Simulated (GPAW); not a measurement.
## AgBr (Fm-3m): refractive index against wavelength

The refractive index of AgBr (Fm-3m) below the direct gap (2.62 eV on the mesh) is read from one computed spectrum, n = √(Re ε).

Cell: a, b, c = 4.059, 4.059, 4.059 Å (primitive vectors), 2 atoms.

Method: GPAW 26.7.0, PBE, RPA, k-mesh 10×10×10, local fields up to 50 eV, Lorentzian half width 0.15 eV.

Launch of the response step: `OMP_NUM_THREADS=1 python df.py`. The run took 60 s, its band step included, on 1 thread of Arm Neoverse V2, on a shared host.

| wavelength (nm) | photon energy E (eV) | n |
| --- | --- | --- |
| 3000 | 0.413 | 2.4075 |
| 2000 | 0.620 | 2.4164 |
| 1550 | 0.800 | 2.4273 |
| 1310 | 0.946 | 2.4386 |
| 1064 | 1.165 | 2.4598 |
| 850 | 1.459 | 2.4980 |
| 700 | 1.771 | ? |

In the single-oscillator model n² − 1 = E₀E_d/(E₀² − E²), so 1/(n² − 1) = E₀/E_d − E²/(E₀E_d) is linear in E².

Working, on the rows shown:

| x = E² (eV²) | y = 1/(n² − 1) |
| --- | --- |
| 0.170801 | 0.208505 |
| 0.384302 | 0.206655 |
| 0.639837 | 0.204424 |
| 0.895757 | 0.202152 |
| 1.35784 | 0.197996 |
| 2.12762 | 0.19084 |

Means: x̄ = 0.92936, ȳ = 0.20176. Σ(x − x̄)(y − ȳ) = -0.02327, Σ(x − x̄)² = 2.577. Slope = -0.02327 / 2.577 = -0.009029; intercept = ȳ − slope · x̄ = 0.21015. Turned back into n, the line misses the rows shown by at most 0.00057.

Problem. Predict the last column of the withheld row from the fit.

Solution. At x = 3.1372 the line gives y = 0.18183, that is 2.5495. The run gave 2.5550, so the extrapolation is off by 0.0055, 4 % of the range in the table.

Refitted with all rows, the slope is -0.00929 and the intercept 0.21034. These give E₀ = √(intercept/−slope) = 4.76 eV and E_d = E₀/intercept = 22.6 eV; E₀ is 1.8 times the direct gap. The electronic limit at long wavelengths, without lattice vibrations, is n = √(1 + 1/intercept) = 2.399. The cell comes from an older database entry, whose edges can be off by a per cent or so. Excitons are left out; PBE gaps are as a rule too small. The values come from a sum over the points of one k-mesh and carry its error, which grows as the direct gap shrinks. This version of GPAW has incomplete matrix elements in the optical limit, which can lower ε − 1 by up to a tenth where first-row anions or d states rule. Spin-orbit coupling is left out.
